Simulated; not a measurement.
# Angle-resolved view of bilayer T-SnO2, part 2 of 3

How far below the vacuum do the levels of bilayer T-SnO2 lie, and where along the normal do they sit? Spin–orbit coupling is left out of the bands unless a step names it.

DFT, LDA, plane-wave PAW, default files, scalar-relativistic (the session's first sound run).

So far, gap on the k-mesh (eV): step 2 (the crystal that the slab is cut from) 1.96.

## 4. Layer-resolved bands, DOS and potential

The main run: bands along the zone's path, each state's share in the top and middle regions, the DOS and the planar potential.

Input file input.yaml:

```yaml
crystal:
  lattice:
    - [3.2305756169, -3.0e-10, 0.0]
    - [-1.6152878082, 2.7977605532, 0.0]
    - [0.0, 0.0, 22.4268848511]
  atoms:
    - { symbol: O, position: [0.6666666667, 0.3333333333, 0.6503250425] }
    - { symbol: Sn, position: [0.0, 0.0, 0.6075331742] }
    - { symbol: O, position: [0.3333333333, 0.6666666667, 0.5648168814] }
    - { symbol: O, position: [0.3333333333, 0.6666666667, 0.4351831186] }
    - { symbol: Sn, position: [0.0, 0.0, 0.3924668258] }
    - { symbol: O, position: [0.6666666667, 0.3333333333, 0.3496749575] }
kpoints:
  mp_grid: { grid: [12, 12, 1] }
scf:
  occupations: { method: fermi_dirac, width: 0.02 }
  n_extra_bands: 8
hamiltonian:
  xc: lda
  pseudopotentials: { kind: paw }
output:
  forces: true
  write_potential: true
  volumetric_format: []
  efg: { contact_densities: true }
  dos:
    projected: true
    de: 0.05
    e_range: [-30, 12]
    method: { smearing: { sigma: 0.12, scheme: gaussian } }
  eigenstates:
    kpoints:
      - [0.33333333, 0.33333333, 0.0]
      - [0.31666667, 0.31666667, 0.0]
      - [0.3, 0.3, 0.0]
      - [0.28333333, 0.28333333, 0.0]
      - [0.26666667, 0.26666667, 0.0]
      - [0.25, 0.25, 0.0]
      # [... 40 more points ...]
      - [0.36666667, 0.26666667, 0.0]
      - [0.35, 0.3, 0.0]
    e_range: [-8.0, 6.0]
    unfold:
      supercell_matrix: [[1, 0, 0], [0, 1, 0], [0, 0, 1]]
      layers: { axis: 3, edges: [0.156063, 0.41721, 0.58279, 0.583236, 0.843937] }
```

On the command line:

```
dft run input.yaml --threads 2 --pin off --max-ram 4096MiB --backend cpu --events-out ev --progress --plain --runs-dir out
```

Numbers of over 12 decimals in the logs are rounded to 6 here.

Output:

```text
[...]
Crystal: 6 atoms, lattice volume = 202.703 Å³
Basis set: ecut = 420 eV, 4011 PW (Γ)
Bands: 34, of which v1, the nominal top of the filled ones, is band 26 counted from 1 (25 counted from 0)
Symmetry: 12 space group operations
[...]
k-points: 19 of 144 (time reversal used)
[...]
SCF iter   1: F=—  HF=-13978.916081 eV  |F-HF|=—  |Δ(HF+E_count)|=         —  Δρ=1.10e-2  dr2=2.18e-1  ethr=1.77e-3  ⟨swp⟩=9.9  Hψ=3632  notcnv=0
[...]
SCF iter   8: F=-13978.853962 eV  HF=-13978.853963 eV  |F-HF|=3.56e-8  |Δ(HF+E_count)|=   9.00e-8  Δρ=5.66e-6  dr2=6.74e-8  ethr=1.92e-10  ⟨swp⟩=21.3  Hψ=6457  notcnv=0
SCF 1 converged in 8 iterations: F = -13978.853962 eV  dr2 = 6.74e-8
[...]
SCF converged after 8 iterations
Free energy (F): -13978.853962 eV
[...]
Internal energy: -13978.853962 eV  (E = F + TS)
E sigma→0 (E₀):  -13978.853962 eV
Fermi energy:    -1.135140 eV
[...]
--- Forces (eV/Å), atoms counted from 1 ---
  atom   1  O      0.00000000    -0.00000000     0.02330704
  atom   2  Sn    -0.00000000     0.00000000     0.07388071
  atom   3  O     -0.00000000     0.00000000     0.00774108
  atom   4  O     -0.00000000     0.00000000    -0.00774108
  atom   5  Sn    -0.00000000     0.00000000    -0.07388071
  atom   6  O      0.00000000    -0.00000000    -0.02330704
  max |Σ_I F_I| component: 3.38e-17 eV/Å
[...]
atom   1  O  V_zz =    -7.665524   η = 0.0000   by run symmetry: allowed
            electrostatic potential = -614.270698 V   contact ρ = 2126.665929 e/Å³
  atom   2  Sn V_zz =   +14.224796   η = 0.0000   by run symmetry: allowed
            electrostatic potential = -8161.420347 V   contact ρ = 1231330.163319 e/Å³
  atom   3  O  V_zz =    -7.794521   η = 0.0000   by run symmetry: allowed
            electrostatic potential = -614.265823 V   contact ρ = 2126.778659 e/Å³
  atom   4  O  V_zz =    -7.794521   η = 0.0000   by run symmetry: allowed
            electrostatic potential = -614.265823 V   contact ρ = 2126.778659 e/Å³
  atom   5  Sn V_zz =   +14.224796   η = 0.0000   by run symmetry: allowed
            electrostatic potential = -8161.420347 V   contact ρ = 1231330.163319 e/Å³
  atom   6  O  V_zz =    -7.665524   η = 0.0000   by run symmetry: allowed
            electrostatic potential = -614.270698 V   contact ρ = 2126.665929 e/Å³
--- Band table (eV; the first three rows and the last of 19) ---
  k-point 0: bands = [... 22 lower, -3.3050, -3.2681, -3.2681, -2.8160, -0.1489, 0.4529, 3.1010, 3.4579, ... 4 higher]
  k-point 1: bands = [... 22 lower, -3.1876, -3.1476, -3.0269, -2.6093, 0.2482, 0.7697, 3.3096, 3.6856, ... 4 higher]
  k-point 2: bands = [... 22 lower, -3.0403, -2.9950, -2.8622, -2.4216, 1.1261, 1.5043, 3.7897, 4.2235, ... 4 higher]
  k-point 18: bands = [... 22 lower, -2.8208, -2.5664, -2.4921, -2.2196, 3.8676, 3.8970, 6.5496, 7.2453, ... 4 higher]
```

The job ended after 26 s (2 threads of Arm Neoverse V1, shared host; peak memory 0.53 GiB).

Numbers from this step:

```
free energy                                                         : -13978.8540 eV
Fermi energy                                                        : -1.135 eV
gap on the k-mesh                                                   : 2.029 eV
ionisation potential, upper face                                    : 8.240 eV
upper vacuum level less the lowest empty level (Kohn–Sham affinity) : 6.211 eV
ionisation potential, lower face                                    : 8.240 eV
```

A(k,E), total over k along the path and E. Zero: valence-band maximum.

Ten even steps from '0' (0.0 eV⁻¹) to '9' (8.4 eV⁻¹), each cell a mean:
```
000002200000000000033222100000
000000120000000001200000000000
000000012000000022000000000000
000000000210000210000000000000
000000000112122100000000000000
000000000012121000000000000000
000000000000000000000000000000
000000000000000000000000000000
000000000000000000000000000000
222222121000000001222222212222
554443223322222344445555555555
001123355668987532222222211100
000013332249895334322222231000
001330001451014530000000002200
233001223300000233310000000132
100232132001110013233322100001
653101310132223100231011234457
123431002300000220002322234321
000000022000000013000011100000
000000310000000000300000000000
000013000000000000032000000000
001320000000000000001332210000
```
Columns: k along the path (Å⁻¹) from 0 to 3.07; rows upwards: E (eV) from -6.66 to 5.14.

A(k,E), top over k along the path and E. Zero: valence-band maximum.

Ten even steps from '0' (0.00 eV⁻¹) to '9' (2.54 eV⁻¹), each cell a mean:
```
000002200000000000033322100000
000000120000000001200000000000
000000012000000022000000000000
000000000210000210000000000000
000000000112122100000000000000
000000000012221000000000000000
000000000000000000000000000000
000000000000000000000000000000
000000000000000000000000000000
222221111000000001222222111222
655443323322222344445555555566
001122345567976532222222211000
000013332349885334322211231000
001320002451014530000000002200
232001333200000133310000000132
100232132001110003233322200001
653101310132223100231011234467
123431002300000220002322234321
000000022000000013000011100000
000000310000000000300000000000
000013000000000000032000000000
001330000000000000001433210000
```
Columns: k along the path (Å⁻¹) from 0 to 3.07; rows upwards: E (eV) from -6.66 to 5.14.

A(k,E), middle over k along the path and E. Zero: valence-band maximum.

Ten even steps from '_' (0.00 eV⁻¹) to '@' (3.36 eV⁻¹), each cell a mean:
```
__________::::________________________::--::::::..__________
____________..::__________________..::______________________
______________..::______________::::________________________
__________________::..________::..__________________________
____________________..::....::..____________________________
____________________......::..______________________________
____________________________________________________________
____________________________________________________________
____________________________________________________________
------::::::..::..________________..::::::::::::::::::------
++====----::::::----::::::::::--========++++++++==========++
____..::::----++****##%%@@%%##++----::::::::::::::......____
________..--==--::::--@@@@@@==----==--::::::::::----..______
____..----______..==**..__..++++--..________________--::____
::----____..::::----__________::------________________..==--
..____::--::..--::______..______..--::------::::..________..
**==--..__..--..____::::::::::..____::--..__....::--====++**
..::--==--..____::--__________::::______::--::::::--==--::..
______________::::______________..::________......__________
____________--..____________________::______________________
________..--__________________________--..__________________
______--::______________________________..----::::..________
```
Columns: k along the path (Å⁻¹) from 0 to 3.07; rows upwards: E (eV) from -6.66 to 5.14.

Peaks of A(k,E) at the labelled points: for each region the eleven nearest the zero at most, each over 6 % of that point's highest, and the highest may be left out; weight and spread sum the levels within three half widths or 0.3 eV, so near peaks share levels. Peaks of the spectral function, the first 40 of 71 rows:

```
point  weight on  E (eV)  A (1/eV)  weight near the peak  rms spread of levels (eV)
    K      total   -3.98     13.58                     4                      0.073
    K      total   -3.84     11.89                     4                      0.073
    K      total   -2.94     7.239                     2                      0.066
    K      total   -2.82     7.226                     2                      0.066
    K      total   -0.64     6.739                     2                      0.127
    K      total   -0.38     8.883                     3                      0.141
    K      total   -0.32     8.803                     3                      0.149
    K      total   -0.04     6.696                     2                      0.136
    K        top   -3.98     4.161                 1.253                      0.077
    K        top   -3.82     3.827                 1.253                      0.077
    K        top   -2.94     2.009                 0.551                      0.066
    K        top   -2.82     1.984                 0.551                      0.066
    K        top   -0.64     1.664                 0.611                      0.124
    K        top   -0.38     3.236                 0.976                      0.129
    K        top   -0.32     3.178                 0.959                      0.135
    K        top   -0.04      1.54                 0.587                      0.132
    K     middle   -3.96     5.439                 1.483                      0.064
    K     middle   -3.86     4.789                 1.483                      0.064
    K     middle   -2.94     3.204                 0.893                      0.066
    K     middle   -2.82      3.24                 0.893                      0.066
    K     middle   -0.64     3.382                 0.772                       0.12
    K     middle   -0.38       2.4                 1.041                      0.149
    K     middle   -0.32     2.436                 1.074                      0.156
    K     middle   -0.04     3.585                 0.819                      0.128
    Γ      total   -3.72     6.521                     1                          0
    Γ      total    -3.4     6.535                     1                          0
    Γ      total   -1.58      22.4                     4                       0.02
    Γ      total   -1.24     10.37                     5                      0.056
    Γ      total   -1.12     23.35                     5                      0.056
    Γ      total   -0.64     6.772                     1                          0
    Γ      total    2.02     6.331                     1                          0
    Γ      total    2.62     6.264                     1                          0
    Γ        top   -3.72     1.972                 0.302                          0
    Γ        top    -3.4     2.238                 0.344                          0
    Γ        top   -1.58     6.124                  1.09                       0.02
    Γ        top   -1.24     3.172                 1.508                      0.056
    Γ        top   -1.12     7.037                 1.508                      0.056
    Γ        top   -0.64     2.175                 0.323                          0
    Γ        top    2.02     2.035                 0.322                          0
    Γ        top    2.62     1.948                 0.311                          0
```

The DOS has structure finer than the step of the table below, so its rows give means over 1 eV, whole bins alone (the curve runs from -22.4 to 9.27 eV). Peaks (eV: height): total -19.6: 40.6, -14.9: 7.40, -0.6: 10.1; O 2p -4.2: 4.38, -1.4: 4.64, -0.6: 9.79, -0.1: 6.09; Sn 5p 6.9: 1.91, 7.4: 1.61, 8.4: 1.47, 9.1: 1.92; Sn 5s -17.8: 0.407, -6.6: 1.69, -5.6: 0.536, 5.3: 1.89; O 2s -20.4: 1.25, -16.9: 2.38, -14.9: 5.63.

DOS against E, zero at the valence-band maximum; means over each step; values in states/eV/cell:

| E (eV) | total | O 2p | Sn 5p | Sn 5s | O 2s | Sn 4d |
| --- | --- | --- | --- | --- | --- | --- |
| -21 | 1.16 | 0.0121 | 0.00834 | 0.00575 | 0.181 | 0.950 |
| -20 | 16.4 | 0.156 | 0.0902 | 0.0367 | 0.526 | 15.6 |
| -19 | 2.46 | 0.00481 | 0.00294 | 4.5e-4 | 0.00274 | 2.45 |
| -18 | 0.895 | 0.0149 | 0.0941 | 0.173 | 0.503 | 0.108 |
| -17 | 2.27 | 0.0394 | 0.474 | 0.135 | 1.49 | 0.128 |
| -16 | 1.43 | 0.0139 | 0.235 | 0.00964 | 1.05 | 0.115 |
| -15 | 3.40 | 0.0210 | 0.216 | 0.0509 | 2.60 | 0.509 |
| -14 | 3.7e-4 | 0 | 3.6e-6 | 1.7e-5 | 2.8e-4 | 6.7e-5 |
| -13 | 0 | 0 | 0 | 0 | 0 | 0 |
| -12 | 0 | 0 | 0 | 0 | 0 | 0 |
| -11 | 0 | 0 | 0 | 0 | 0 | 0 |
| -10 | 0 | 0 | 0 | 0 | 0 | 0 |
| -9 | 0 | 0 | 0 | 0 | 0 | 0 |
| -8 | 0 | 0 | 0 | 0 | 0 | 0 |
| -7 | 1.46 | 0.770 | 0.00109 | 0.618 | 0.0540 | 0.00536 |
| -6 | 1.38 | 0.744 | 0.00472 | 0.511 | 0.112 | 0.00542 |
| -5 | 0.829 | 0.482 | 0.0465 | 0.195 | 0.0971 | 0.00191 |
| -4 | 4.37 | 3.14 | 0.802 | 0.110 | 0.235 | 0.0234 |
| -3 | 3.22 | 2.60 | 0.464 | 0.00958 | 0.0909 | 0.0198 |
| -2 | 3.25 | 2.86 | 0.269 | 0.00653 | 0.0520 | 0.0190 |
| -1 | 6.15 | 5.87 | 0.111 | 0.00646 | 0.0302 | 0.0664 |
| 0 | 3.35 | 3.26 | 0.0171 | 0.00491 | 0.00943 | 0.0188 |
| 1 | 0 | 0 | 0 | 0 | 0 | 0 |
| 2 | 0.0777 | 0.0237 | 0.00240 | 0.0364 | 0.0125 | 1.4e-4 |
| 3 | 0.335 | 0.119 | 0.0167 | 0.142 | 0.0471 | 5.1e-4 |
| 4 | 0.592 | 0.237 | 0.0313 | 0.242 | 0.0663 | 6.8e-4 |
| 5 | 2.08 | 0.872 | 0.0673 | 0.953 | 0.0927 | 0.00197 |
| 6 | 1.69 | 0.532 | 0.498 | 0.503 | 0.0992 | 0.00129 |
| 7 | 1.74 | 0.158 | 1.30 | 0.0169 | 0.193 | 0.00115 |
| 8 | 1.88 | 0.172 | 1.02 | 0.0314 | 0.109 | 7.9e-4 |

Sums over each group's atoms; a table of it gives point samples, which can step over narrow peaks. Table of DOS of the group by E, zero at the valence-band maximum; 7 of 14 lines; values in states/eV:

| E (eV) | layer 1: O 2p | other layers: O 2p | layer 3: O 2p | middle: O 2p | layer 2: Sn 5p | other layers: Sn 5p | layer 2: Sn 5s |
| --- | --- | --- | --- | --- | --- | --- | --- |
| -22 | 0 | 0 | 0 | 0 | 0 | 0 | 0 |
| -20 | 0.0408 | 0.0408 | 0.0411 | 0.0411 | 0.0662 | 0.0662 | 0.0403 |
| -18 | 0.00247 | 0.00247 | 0.00243 | 0.00243 | 0.0160 | 0.0160 | 0.0836 |
| -16 | 0.00428 | 0.00428 | 0.00427 | 0.00427 | 0.143 | 0.143 | 0.00332 |
| -14 | 0 | 0 | 0 | 0 | 0 | 0 | 0 |
| -12 | 0 | 0 | 0 | 0 | 0 | 0 | 0 |
| -10 | 0 | 0 | 0 | 0 | 0 | 0 | 0 |
| -8 | 0 | 0 | 0 | 0 | 0 | 0 | 0 |
| -6 | 0.145 | 0.145 | 0.147 | 0.147 | 0.00236 | 0.00236 | 0.199 |
| -4 | 0.679 | 0.679 | 0.711 | 0.711 | 0.349 | 0.349 | 0.0560 |
| -2 | 0.558 | 0.558 | 0.574 | 0.574 | 0.121 | 0.121 | 0.00254 |
| 0 | 0.765 | 0.765 | 1.30 | 1.30 | 0.00638 | 0.00638 | 0.00298 |
| 2 | 0.00463 | 0.00463 | 0.00216 | 0.00216 | 4.7e-5 | 4.7e-5 | 0.0125 |
| 4 | 0.0605 | 0.0605 | 0.0572 | 0.0572 | 0.0192 | 0.0192 | 0.119 |
| 6 | 0.139 | 0.139 | 0.141 | 0.141 | 0.175 | 0.175 | 0.276 |
| 8 | 0.0280 | 0.0280 | 0.0340 | 0.0340 | 0.362 | 0.362 | 0.00301 |

Simulated valence spectra by photon energy, shown to 13 eV, since a deeper line would dwarf them at some energies; the 100 % can be that line's tail at the edge; this run's widths, added to any smearing of the DOS itself: Gaussian 0.45 eV, Lorentzian 0.2 eV plus 0.05 an eV of depth. Table of intensity by binding energy, zero at the valence-band maximum; values in % of the maximum within 13 eV:

```csv
binding energy (eV),40.8 eV,900 eV,1486.7 eV,5950 eV
-1.0,2.86,6.98,6.72,2.12
-0.5,8.47,12.2,10.6,2.99
0.0,48.9,47.1,35.3,7.91
0.5,95.8,92.5,70.0,15.1
1.0,74.3,82.8,66.8,17.2
1.5,56.3,69.0,59.5,21.7
2.0,40.6,55.0,49.9,21.0
2.5,34.0,53.2,50.9,23.7
3.0,36.5,63.9,63.2,31.9
3.5,42.4,84.0,85.6,47.3
4.0,41.1,94.4,99.5,60.0
4.5,26.8,71.8,77.9,52.0
5.0,12.1,47.5,53.8,42.4
5.5,10.2,48.1,56.5,50.5
6.0,11.8,58.4,70.8,69.8
6.5,15.0,73.8,92.1,98.5
7.0,9.84,51.5,64.2,66.9
7.5,3.34,24.3,28.5,22.1
8.0,1.68,18.4,20.5,11.1
8.5,1.17,17.7,19.2,8.28
9.0,0.953,18.3,19.7,7.37
9.5,0.843,19.7,21.1,7.21
10.0,0.794,21.6,23.1,7.47
10.5,0.784,24.2,25.8,8.06
11.0,0.809,27.5,29.2,8.97
11.5,0.868,31.9,33.8,10.3
12.0,0.973,37.8,40.0,12.1
12.5,1.15,46.1,48.8,14.9
```

Maxima picked by a test of local sharpness, so broad peaks and shoulders can be missing; peaks within 0.45 eV of a curve's cut are left out. Valence peaks, by row:

| photon energy (eV) | binding energy (eV) | height (% of the maximum within 13 eV) | main shell | its share (%) |
| --- | --- | --- | --- | --- |
| 40.8 | 19.71 | 53.24 | Sn 4d | 95.32 |
| 40.8 | 15.11 | 11.11 | O 2s | 69.45 |
| 40.8 | 6.558 | 15.12 | O 2p | 93.33 |
| 40.8 | 3.558 | 42.6 | O 2p | 96.65 |
| 40.8 | 0.6076 | 100 | O 2p | 99.37 |
| 900 | 19.71 | 3303 | Sn 4d | 98.7 |
| 900 | 15.11 | 420.7 | O 2s | 53.71 |
| 900 | 6.558 | 74.34 | Sn 5s | 53.18 |
| 900 | 4.008 | 94.65 | O 2s | 29.03 |
| 900 | 0.6576 | 100 | O 2p | 62.31 |
| 1487 | 19.71 | 3520 | Sn 4d | 98.72 |
| 1487 | 15.11 | 439.7 | O 2s | 51.97 |
| 1487 | 6.558 | 93 | Sn 5s | 65.41 |
| 1487 | 4.058 | 100 | Sn 5p | 31.95 |
| 1487 | 0.7076 | 77.34 | O 2p | 45.38 |
| 5950 | 19.71 | 858.2 | Sn 4d | 97.44 |
| 5950 | 15.11 | 152.7 | O 2s | 60.07 |
| 5950 | 6.558 | 100 | Sn 5s | 90.31 |
| 5950 | 4.158 | 61.38 | Sn 5p | 45.96 |
| 5950 | 1.658 | 22.29 | Sn 5p | 50.77 |

The planar mean, electrostatic potential oscillates, so the rows of the table below give means over windows of 1 Å about each position, cut where the curve ends. Its maxima inside the range that stand out by 2 % of the span (Å: eV): 8.8: -0.894, 11.2: 7.91, 13.6: -0.894. Its minima: 8.1: -8.00, 9.6: -7.93, 12.9: -7.93, 14.4: -8.00.

From the valence-band maximum. Table of planar mean, electrostatic potential by z; means over each step:

| z (Å) | planar mean, electrostatic potential (eV) |
| --- | --- |
| 0 | 8.24 |
| 1 | 8.24 |
| 2 | 8.24 |
| 3 | 8.24 |
| 4 | 8.24 |
| 5 | 8.24 |
| 6 | 8.18 |
| 7 | 5.88 |
| 8 | -5.27 |
| 9 | -3.49 |
| 10 | -1.51 |
| 11 | 7.56 |
| 12 | 4.15 |
| 13 | -5.40 |
| 14 | -4.42 |
| 15 | 1.05 |
| 16 | 7.96 |
| 17 | 8.23 |
| 18 | 8.24 |
| 19 | 8.24 |
| 20 | 8.24 |
| 21 | 8.24 |
| 22 | 8.24 |

The intensity has structure finer than the step of the table below, so its rows give means over 1 eV, whole bins alone (the curve runs from -22.4 to 1.47 eV). Peaks (eV: height): O K -0.6: 99.9; O K, E along x -3.4: 46.0, -0.7: 84.2; O K, E along y -3.4: 46.0, -0.7: 84.2; O K, E along z -0.4: 166.

Shapes are the site's partial DOS without matrix elements, which overweights lines from ligand s bands. The intensity by emission energy less the core level's binding energy, zero at the valence-band maximum; means over each step; values in % of the unpolarised maximum:

```
emission energy less the core level's binding energy (eV)    O K  O K, E along x  O K, E along y  O K, E along z
                                                      -21  0.425           0.359           0.359           0.557
                                                      -20  0.986           0.965           0.965            1.03
                                                      -19  0.541           0.550           0.550           0.523
                                                      -18  0.358           0.260           0.260           0.554
                                                      -17  0.445           0.284           0.284           0.768
                                                      -16  0.328           0.267           0.267           0.450
                                                      -15  0.293           0.316           0.316           0.247
                                                      -14  0.176           0.192           0.192           0.142
                                                      -13  0.156           0.173           0.173           0.121
                                                      -12  0.179           0.204           0.204           0.130
                                                      -11  0.229           0.268           0.268           0.152
                                                      -10  0.322           0.386           0.386           0.193
                                                       -9  0.522           0.650           0.650           0.265
                                                       -8   1.24            1.65            1.65           0.434
                                                       -7   8.43            11.9            11.9            1.48
                                                       -6   10.3            14.0            14.0            3.03
                                                       -5   11.6            13.6            13.6            7.47
                                                       -4   35.4            40.7            40.7            24.7
                                                       -3   33.6            39.7            39.7            21.5
                                                       -2   38.6            41.6            41.6            32.5
                                                       -1   71.6            64.6            64.6            85.4
                                                        0   45.5            18.6            18.6            99.2
```

(Continued in part 3 of 3.)

[Logs are printed without paths, hosts, clocks, repeated set-up lines and the standing remarks that a program may print on its own settings, such as how far it seeks lower states.]

[Hosts, paths, dates, database ids (printed as entryN), source tags and the programs' standing remarks are cut or masked in the printed files.]

[Maps of the electrostatic potential energy from the program leave out the sawtooth potential of an applied field or a dipole correction, so their vacuum need not be flat; work functions include it.]
